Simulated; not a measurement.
# The (311) face of bcc Na (18-atom slab): surface electronic structure, part 3 of 3

Aim: the bands that angle-resolved photoemission would see on the (311) face of bcc Na (18-atom slab), and the vacuum level.

DFT, PBE, plane-wave PAW, default files, scalar-relativistic (the session's first sound run).

So far, work function, upper face (eV): step 3 (relaxation) 2.69; step 4 (layer-resolved bands, DOS and potential) 2.69.

## Step 5: With LDA

This step: DFT, LDA, plane-wave PAW, default files, scalar-relativistic.

The run is repeated with LDA on the same cell, to see how much the levels hang on the functional.

File input.yaml:

```yaml
crystal:
  lattice:
    - [6.0556624741, 0.0, 0.0]
    - [-9.0834937111, 10.0421801418, 0.0]
    - [0.0, 0.0, 26.9741084086]
  atoms:
    - { symbol: Na, position: [0.3803722391, 0.9202481593, 0.6888091433] }
    - { symbol: Na, position: [0.8129734582, 0.5419823054, 0.671416786] }
    - { symbol: Na, position: [0.2362143356, 0.1574762237, 0.6489707871] }
    - { symbol: Na, position: [0.6793431782, 0.7862287854, 0.6301764769] }
    - { symbol: Na, position: [0.1301566687, 0.4201044457, 0.6079643288] }
    - { symbol: Na, position: [0.6064984948, 0.0709989965, 0.5753961179] }
    - { symbol: Na, position: [0.0681818181, 0.712121212, 0.559829205] }
    - { symbol: Na, position: [0.5227272721, 0.348484848, 0.535897523] }
    - { symbol: Na, position: [0.9772727276, 0.984848485, 0.511965841] }
    - { symbol: Na, position: [0.4318181816, 0.621212121, 0.488034159] }
    - { symbol: Na, position: [0.8863636371, 0.257575758, 0.464102477] }
    - { symbol: Na, position: [0.3409090911, 0.893939394, 0.440170795] }
    - { symbol: Na, position: [0.8025924143, 0.5350616095, 0.4246038821] }
    - { symbol: Na, position: [0.2789342405, 0.1859561603, 0.3920356712] }
    - { symbol: Na, position: [0.7297477309, 0.8198318206, 0.3698235231] }
    - { symbol: Na, position: [0.1728765735, 0.4485843823, 0.3510292129] }
    - { symbol: Na, position: [0.5961174509, 0.0640783006, 0.328583214] }
    - { symbol: Na, position: [0.0287186701, 0.6858124467, 0.3111908567] }
kpoints:
  mp_grid: { grid: [8, 8, 1] }
scf:
  occupations: { method: fermi_dirac, width: 0.05 }
  n_extra_bands: 41
hamiltonian:
  xc: lda
  pseudopotentials: { kind: paw }
output:
  forces: true
  write_potential: true
  volumetric_format: []
  eigenstates:
    kpoints:
      - [0.5, 0.0, 0.0]
      - [0.45, 0.0, 0.0]
      - [0.4, 0.0, 0.0]
      - [0.35, 0.0, 0.0]
      - [0.3, 0.0, 0.0]
      - [0.25, 0.0, 0.0]
      # [... 26 more points ...]
      - [0.375, -0.375, 0.0]
      - [0.4375, -0.4375, 0.0]
    e_range: [-8.0, 4.0]
    unfold:
      supercell_matrix: [[1, 0, 0], [0, 1, 0], [0, 0, 1]]
      layers:
        axis: 3
        edges: [0.1629, 0.408319, 0.408419, 0.591579, 0.591679, 0.837098]
```

Started as:

```bash
$ dft run input.yaml --threads 4 --pin off --max-ram 14336MiB --backend cpu --events-out ev --progress --plain --runs-dir out
```

Numbers of over 12 decimals in the logs are rounded to 6 here.

Log:

```text
[...]
Crystal: 18 atoms, lattice volume = 1640.351 Å³
Basis set: ecut = 420 eV, 32153 PW (Γ)
Bands: 122, of which v1, the nominal top of the filled ones, is band 81 counted from 1 (80 counted from 0)
Symmetry: 4 space group operations
[...]
k-points: 21 of 64
[...]
SCF iter   1: F=—  HF=-26396.715112 eV  |F-HF|=—  |Δ(HF+E_count)|=         —  Δρ=3.49e-3  dr2=2.84e-1  ethr=1.77e-3  ⟨swp⟩=9.3  Hψ=13307  notcnv=0  defer=349
[...]
SCF iter   7: F=-26396.636470 eV  HF=-26396.636470 eV  |F-HF|=1.93e-8  |Δ(HF+E_count)|=   1.32e-7  Δρ=1.59e-6  dr2=5.74e-8  ethr=6.17e-11  ⟨swp⟩=22.2  Hψ=22076  notcnv=0
SCF 1 converged in 7 iterations: F = -26396.636470 eV  dr2 = 5.74e-8
[...]
SCF converged after 7 iterations
Free energy (F): -26396.636470 eV
[...]
Internal energy: -26396.554918 eV  (E = F + TS)
E sigma→0 (E₀):  -26396.595694 eV
Entropy (-TS):   -0.081552 eV (-4.531 meV/atom)
Fermi energy:    -0.962323 eV
[...]
--- Forces (eV/Å), atoms counted from 1 ---
  atom   1  Na    -0.00000000    -0.01906923    -0.07809785
  atom   2  Na     0.00000000     0.01330657    -0.08342945
  atom   3  Na    -0.00000000    -0.00905368    -0.06169310
  atom   4  Na     0.00000000     0.00427130    -0.02997990
  atom   5  Na     0.00000000     0.00000881    -0.03088004
  atom   6  Na     0.00000000     0.01103043    -0.01319358
  atom   7  Na     0.00000000     0.01111499    -0.04393781
  atom   8  Na    -0.00000000    -0.00971589     0.01618077
  atom   9  Na    -0.00000000    -0.00838646    -0.03488146
  atom  10  Na     0.00000000     0.00838646     0.03488146
  atom  11  Na     0.00000000     0.00971589    -0.01618077
  atom  12  Na    -0.00000000    -0.01111499     0.04393781
  atom  13  Na    -0.00000000    -0.01103043     0.01319358
  atom  14  Na    -0.00000000    -0.00000881     0.03088004
  atom  15  Na    -0.00000000    -0.00427130     0.02997990
  atom  16  Na     0.00000000     0.00905368     0.06169310
  atom  17  Na    -0.00000000    -0.01330657     0.08342945
  atom  18  Na     0.00000000     0.01906923     0.07809785
  max |Σ_I F_I| component: 1.94e-16 eV/Å
--- Band table (eV; the first three rows and the last of 21) ---
  k-point 0: bands = [... 77 lower, -1.8935, -1.8519, -1.1972, -0.9133, -0.8330, -0.0939, 0.2288, 0.2360, ... 37 higher]
  k-point 1: bands = [... 77 lower, -2.0704, -1.5044, -1.2250, -1.1426, -0.5010, -0.0991, -0.0268, 0.0977, ... 37 higher]
  k-point 2: bands = [... 77 lower, -1.6452, -1.5126, -1.1771, -0.9764, -0.3524, -0.1235, -0.0085, 0.0404, ... 37 higher]
  k-point 20: bands = [... 77 lower, -1.8909, -1.5202, -1.4718, -1.3350, -1.0418, -0.9233, -0.8681, -0.7695, ... 37 higher]
```

Run time: 5.8 min. Hardware: 4 threads of Arm Neoverse N1, shared host; peak memory 5 GiB; 23 min of CPU time.

This step gave:

- free energy: -26396.6365 eV
- energy at zero smearing: -26396.5957 eV
- smearing term TS: 0.08155 eV
- Fermi energy: -0.9623 eV
- work function, upper face: 2.806 eV
- work function, lower face: 2.806 eV

A(k,E), total over k along the path and E. Zero: Fermi level.

Ten even steps from '0' (0.0 eV⁻¹) to '9' (12.6 eV⁻¹), each cell a mean:
```
566668888898566566667888998655
765577867779765766677766786767
544446787687555554567678866665
454565666866445455456765544434
345554346564454555664356433554
555654543445533335645543443345
545543221124544444443211343445
332234322222333343223322235433
333322112211345532212212223443
432112333212443321111233332234
232221112111221122211112111222
012222111221011111222211111110
000011111111000001111111111000
000000000000000000000000000000
000000000000000000000000000000
000000000000000000000000000000
000000000000000000000000000000
000000000000000000000000000000
000000000000000000000000000000
000000000000000000000000000000
000000000000000000000000000000
000000000000000000000000000000
```
Columns: k along the path (Å⁻¹) from 0 to 2.49 (not evenly spaced); rows upwards: E (eV) from -7.7 to 3.7.

Peaks of A(k,E) at the labelled points: for each region the eleven nearest the zero at most, each over 6 % of that point's highest, and the highest may be left out; weight and spread sum the levels within three half widths or 0.3 eV, so near peaks share levels. Peaks of the spectral function, the first 40 of 165 rows:

| point | weight on | E (eV) | A (1/eV) | weight near the peak | rms spread of levels (eV) |
| --- | --- | --- | --- | --- | --- |
| (½,0) | total | -1.9 | 6.049 | 2 | 0.036 |
| (½,0) | total | -1.16 | 9.144 | 4 | 0.094 |
| (½,0) | total | -0.52 | 8.595 | 3 | 0.055 |
| (½,0) | total | -0.18 | 4.819 | 2 | 0.126 |
| (½,0) | total | 0.34 | 9.451 | 4 | 0.077 |
| (½,0) | total | 0.44 | 9.477 | 5 | 0.145 |
| (½,0) | total | 0.88 | 8.531 | 4 | 0.13 |
| (½,0) | total | 1.6 | 9.195 | 3 | 0.05 |
| (½,0) | total | 1.94 | 7.903 | 3 | 0.121 |
| (½,0) | total | 2.3 | 6.033 | 3 | 0.102 |
| (½,0) | total | 2.5 | 8.898 | 4 | 0.127 |
| (½,0) | top | -1.9 | 1.121 | 0.352 | 0.036 |
| (½,0) | top | -1.22 | 2.285 | 1.103 | 0.096 |
| (½,0) | top | -0.52 | 3.022 | 1.06 | 0.054 |
| (½,0) | top | -0.18 | 1.631 | 0.681 | 0.126 |
| (½,0) | top | 0.46 | 2.801 | 1.38 | 0.145 |
| (½,0) | top | 0.88 | 2.976 | 1.411 | 0.129 |
| (½,0) | top | 1.6 | 3.174 | 1.058 | 0.051 |
| (½,0) | top | 1.94 | 2.685 | 1.067 | 0.123 |
| (½,0) | top | 2.28 | 2.011 | 0.81 | 0.106 |
| (½,0) | top | 2.52 | 2.353 | 1.539 | 0.192 |
| (½,0) | top | 2.62 | 2.438 | 1.159 | 0.134 |
| (½,0) | middle | -1.9 | 3.802 | 1.296 | 0.036 |
| (½,0) | middle | -1.14 | 4.797 | 1.792 | 0.077 |
| (½,0) | middle | -0.52 | 2.542 | 0.877 | 0.057 |
| (½,0) | middle | -0.18 | 1.55 | 0.636 | 0.126 |
| (½,0) | middle | 0.32 | 4.959 | 1.946 | 0.072 |
| (½,0) | middle | 0.72 | 2.138 | 1.539 | 0.192 |
| (½,0) | middle | 0.88 | 2.555 | 1.169 | 0.132 |
| (½,0) | middle | 1.58 | 2.782 | 0.864 | 0.045 |
| (½,0) | middle | 1.94 | 2.481 | 0.846 | 0.112 |
| (½,0) | middle | 2.5 | 4.105 | 1.62 | 0.099 |
| (½,0) | middle | 3.06 | 3.373 | 1.772 | 0.144 |
| Γ | total | -2.42 | 3.439 | 1 | 0 |
| Γ | total | -1.54 | 7.391 | 3 | 0.082 |
| Γ | total | -0.92 | 6.619 | 2 | 0.021 |
| Γ | total | -0.22 | 4.136 | 2 | 0.142 |
| Γ | total | 0.08 | 6.153 | 2 | 0.04 |
| Γ | total | 0.88 | 4.724 | 1 | 0 |
| Γ | total | 1.22 | 13.14 | 4 | 0.026 |

From the Fermi level. Planar mean, electrostatic potential against z:

| z (Å) | planar mean, electrostatic potential (eV) |
| --- | --- |
| 0.0 | 2.81 |
| 0.5 | 2.81 |
| 1.0 | 2.81 |
| 1.5 | 2.81 |
| 2.0 | 2.81 |
| 2.5 | 2.81 |
| 3.0 | 2.81 |
| 3.5 | 2.81 |
| 4.0 | 2.80 |
| 4.5 | 2.80 |
| 5.0 | 2.80 |
| 5.5 | 2.78 |
| 6.0 | 2.74 |
| 6.5 | 2.65 |
| 7.0 | 2.45 |
| 7.5 | 2.01 |
| 8.0 | 0.839 |
| 8.5 | -0.837 |
| 9.0 | -1.15 |
| 9.5 | -1.20 |
| 10.0 | -1.02 |
| 10.5 | -0.618 |
| 11.0 | -0.161 |
| 11.5 | -0.981 |
| 12.0 | -0.979 |
| 12.5 | -0.720 |
| 13.0 | -0.664 |
| 13.5 | -0.655 |
| 14.0 | -0.671 |
| 14.5 | -0.730 |
| 15.0 | -1.00 |
| 15.5 | -0.927 |
| 16.0 | -0.151 |
| 16.5 | -0.648 |
| 17.0 | -1.04 |
| 17.5 | -1.19 |
| 18.0 | -1.15 |
| 18.5 | -0.778 |
| 19.0 | 0.926 |
| 19.5 | 2.05 |
| 20.0 | 2.46 |
| 20.5 | 2.66 |
| 21.0 | 2.74 |
| 21.5 | 2.78 |
| 22.0 | 2.80 |
| 22.5 | 2.80 |
| 23.0 | 2.80 |
| 23.5 | 2.81 |
| 24.0 | 2.81 |
| 24.5 | 2.81 |
| 25.0 | 2.81 |
| 25.5 | 2.81 |
| 26.0 | 2.81 |
| 26.5 | 2.81 |

Levels are drawn here with a half width of 0.1 eV, so heights of A(k,E) don't compare between steps with other widths.

The two runs compared:

| quantity | this run | base run | difference |
| --- | --- | --- | --- |
| work function, upper face (eV) | 2.8059 | 2.6904 | 0.115 |
| work function, lower face (eV) | 2.8059 | 2.6904 | 0.115 |

The two runs differ clearly in the work function, upper face: 2.81 eV against 2.69 eV.

## Step 6: Maps in the surface zone

This step: DFT, PBE, plane-wave PAW, default files, scalar-relativistic.

Analysers record intensity over the zone at fixed energy, so the same weights are taken on a square grid of wave vectors.

Edit input.yaml of step 5 so:

```diff
@@ -30,3 +30,3 @@
 hamiltonian:
-  xc: lda
+  xc: pbe
   pseudopotentials: { kind: paw }
@@ -38,12 +38,12 @@
     kpoints:
-      - [0.5, 0.0, 0.0]
-      - [0.45, 0.0, 0.0]
-      - [0.4, 0.0, 0.0]
-      - [0.35, 0.0, 0.0]
-      - [0.3, 0.0, 0.0]
-      - [0.25, 0.0, 0.0]
-      # [... 26 more points ...]
-      - [0.375, -0.375, 0.0]
-      - [0.4375, -0.4375, 0.0]
-    e_range: [-8.0, 4.0]
+      - [0.1643953, -0.1322866, 0.0]
+      - [0.2479557, -0.2576273, 0.0]
+      - [0.3315162, -0.382968, 0.0]
+      - [0.4150767, 0.4916913, 0.0]
+      - [0.4986372, 0.3663506, 0.0]
+      - [-0.4178024, 0.2410099, 0.0]
+      # [... 113 more points ...]
+      - [-0.0835605, 0.1253407, 0.0]
+      - [0.0, 0.0, 0.0]
+    e_range: [-3.0, 1.5]
     unfold:
```

Log:

```text
[...]
Crystal: 18 atoms, lattice volume = 1640.351 Å³
Basis set: ecut = 420 eV, 32153 PW (Γ), exchange–correlation on 90×192×384 points (8 copies of the dense FFT grid, shifted against one another)
Bands: 122, of which v1, the nominal top of the filled ones, is band 81 counted from 1 (80 counted from 0)
Symmetry: 4 space group operations
[...]
k-points: 21 of 64
[...]
SCF iter   1: F=—  HF=-26753.725836 eV  |F-HF|=—  |Δ(HF+E_count)|=         —  Δρ=8.63e-4  dr2=1.53e-1  ethr=1.77e-3  ⟨swp⟩=9.1  Hψ=13317  notcnv=0  defer=354
[...]
SCF iter   7: F=-26753.700823 eV  HF=-26753.700823 eV  |F-HF|=2.92e-8  |Δ(HF+E_count)|=   4.60e-8  Δρ=1.93e-6  dr2=4.87e-8  ethr=6.17e-11  ⟨swp⟩=22.7  Hψ=22172  notcnv=0
SCF 1 converged in 7 iterations: F = -26753.700823 eV  dr2 = 4.87e-8
[...]
SCF converged after 7 iterations
Free energy (F): -26753.700823 eV
[...]
Internal energy: -26753.619187 eV  (E = F + TS)
E sigma→0 (E₀):  -26753.660005 eV
Entropy (-TS):   -0.081636 eV (-4.535 meV/atom)
Fermi energy:    -0.826811 eV
[...]
--- Forces (eV/Å), atoms counted from 1 ---
  atom   1  Na    -0.00000000    -0.00630069     0.01196752
  atom   2  Na    -0.00000000    -0.00118454    -0.00193016
  atom   3  Na     0.00000000     0.00151888     0.00009680
  atom   4  Na    -0.00000000    -0.00189758    -0.00089018
  atom   5  Na    -0.00000000    -0.00682103    -0.00216334
  atom   6  Na     0.00000000     0.01368409    -0.01070714
  atom   7  Na     0.00000000     0.01151159    -0.05075522
  atom   8  Na    -0.00000000    -0.00852170     0.01690262
  atom   9  Na    -0.00000000    -0.01044397    -0.04032142
  atom  10  Na     0.00000000     0.01044397     0.04032142
  atom  11  Na     0.00000000     0.00852170    -0.01690262
  atom  12  Na    -0.00000000    -0.01151159     0.05075522
  atom  13  Na    -0.00000000    -0.01368409     0.01070714
  atom  14  Na     0.00000000     0.00682103     0.00216334
  atom  15  Na     0.00000000     0.00189758     0.00089018
  atom  16  Na    -0.00000000    -0.00151888    -0.00009680
  atom  17  Na     0.00000000     0.00118454     0.00193016
  atom  18  Na     0.00000000     0.00630069    -0.01196752
  max |Σ_I F_I| component: 3.47e-18 eV/Å
--- Band table (eV; the first three rows and the last of 21) ---
  k-point 0: bands = [... 77 lower, -1.7530, -1.7129, -1.0659, -0.7744, -0.7038, 0.0379, 0.3404, 0.3686, ... 37 higher]
  k-point 1: bands = [... 77 lower, -1.9316, -1.3644, -1.0904, -1.0117, -0.3677, 0.0292, 0.1069, 0.2088, ... 37 higher]
  k-point 2: bands = [... 77 lower, -1.5064, -1.3765, -1.0439, -0.8411, -0.2213, 0.0055, 0.1024, 0.1722, ... 37 higher]
  k-point 20: bands = [... 77 lower, -1.7514, -1.3809, -1.3329, -1.1984, -0.9062, -0.7847, -0.7279, -0.6361, ... 37 higher]
```

Elapsed: 14 min, on 4 threads; peak memory 11 GiB.

This step gave:

- free energy: -26753.7008 eV
- energy at zero smearing: -26753.6600 eV
- smearing term TS: 0.08164 eV
- Fermi energy: -0.8268 eV
- work function, upper face: 2.690 eV
- work function, lower face: 2.690 eV

A(k, E = +0.00 eV), top over kx and ky. Zero: Fermi level; centre [0, 0, 0]; axes [1, 0, 0], [0, 1, 0].

Ten even steps from '_' (0.38 eV⁻¹) to '@' (3.23 eV⁻¹):
```
==@@++..--++..--++--..--++--..++--..++@@==
==**::**__**::**==========**::**__**::**==
**--::==--::**@@==______==@@**::--==::--**
::..__==%%::::++--======--++::::%%==__..::
====..##::..**%%++______++%%**..::##..====
**%%**::..%%--==--......--==--%%..::**%%**
++**----##++__..::======::..__++##----**++
++##++====++..::==++==++==::..++====++##++
**##====__**..==--::::::--==..**__====##**
++++..++--..++%%==______==%%++..--++..++++
::..__==%%....++::::==::::++....%%==__..::
++++..++--..++%%==______==%%++..--++..++++
**##====__**..==--::::::--==..**__====##**
++##++====++..::==++==++==::..++====++##++
++**----##++__..::======::..__++##----**++
**%%**::..%%--==--......--==--%%..::**%%**
====..##::..**%%++______++%%**..::##..====
::..__==%%::::++--======--++::::%%==__..::
**--::==--::**@@==______==@@**::--==::--**
==**::**__**::**==========**::**__**::**==
==@@++..--++..--++--..--++--..++--..++@@==
```
Columns: kx (Å⁻¹) from -0.867 to 0.867; rows upwards: ky (Å⁻¹) from -0.867 to 0.867.

A(k, E = -0.50 eV), top over kx and ky. Zero: Fermi level; centre [0, 0, 0]; axes [1, 0, 0], [0, 1, 0].

Ten even steps from '_' (0.18 eV⁻¹) to '@' (3.25 eV⁻¹):
```
==--::@@--==----__________----==--@@::--==
==::++..@@..++::--==--==--::++..@@..++::==
__::--==--@@::--==--::--==--::@@--==--::__
__..======**++==__________==++**======..__
..====--==--**::..::--::..::**--==--====..
..::**::++::==::--::::::--::==::++::**::..
..**--**====--..__________..--====**--**..
----::##--==--::__________::--==--##::----
::--++..%%::++::++--::--++::++::%%..++--::
__======--**--::..==++==..::--**--======__
__..====++++@@::__________::@@++++====..__
__======--**--::..==++==..::--**--======__
::--++..%%::++::++--::--++::++::%%..++--::
----::##--==--::__________::--==--##::----
..**--**====--..__________..--====**--**..
..::**::++::==::--::::::--::==::++::**::..
..====--==--**::..::--::..::**--==--====..
__..======**++==__________==++**======..__
__::--==--@@::--==--::--==--::@@--==--::__
==::++..@@..++::--==--==--::++..@@..++::==
==--::@@--==----__________----==--@@::--==
```
Columns: kx (Å⁻¹) from -0.867 to 0.867; rows upwards: ky (Å⁻¹) from -0.867 to 0.867.

Levels are drawn here with a half width of 0.08 eV, so heights of A(k,E) don't compare between steps with other widths.

In the map at +0.00 eV the intensity peaks 1.17 Å⁻¹ from the map's centre (the map runs past the first zone), and 78 % of the points pass 30 % of that peak; the grid step of 0.09 Å⁻¹ is coarse against sharp contours.

## Step 7: Outcome

```
work function : 2.69 eV
```

**Reading.** The Fermi level of the (311) face of bcc Na (18-atom slab) lies 2.69 eV below the vacuum. Only the strongest levels a point were stored, too few to count surface states. At 21.2 eV the valence spectrum has its highest listed peaks within 10.8 eV at 0.2 eV (Na 3s), 0.7 eV (Na 3s) and 1.2 eV (Na 3s). At 1486.7 eV the valence spectrum has its highest listed peaks within 13 eV at 0.2 eV (Na 3s), 0.7 eV (Na 3s) and 1.2 eV (Na 3s), and the deeper Na 2p line at 25.1 eV is higher still (without the spin–orbit splitting that a measurement shows). The shell named is the one with most of the intensity, cross sections included, not always the one with most states there. In the main run, from 1486.7 eV towards hard X-rays the Na 3s share grows by 11 points, as its cross section falls more slowly with photon energy than those of the shells it gains on. With LDA, the work function moves from 2.69 to 2.81 eV. The slab's own atoms span 10.2 Å, so bulk bands appear as a few quantum-well levels, and states of the two faces can mix.

[Logs are printed without paths, hosts, clocks, repeated set-up lines and the standing remarks that a program may print on its own settings, such as how far it seeks lower states.]

[Hosts, paths, dates, database ids (printed as entryN), source tags and the programs' standing remarks are cut or masked in the printed files.]

[Maps of the electrostatic potential energy from the program leave out the sawtooth potential of an applied field or a dipole correction, so their vacuum need not be flat; work functions include it.]
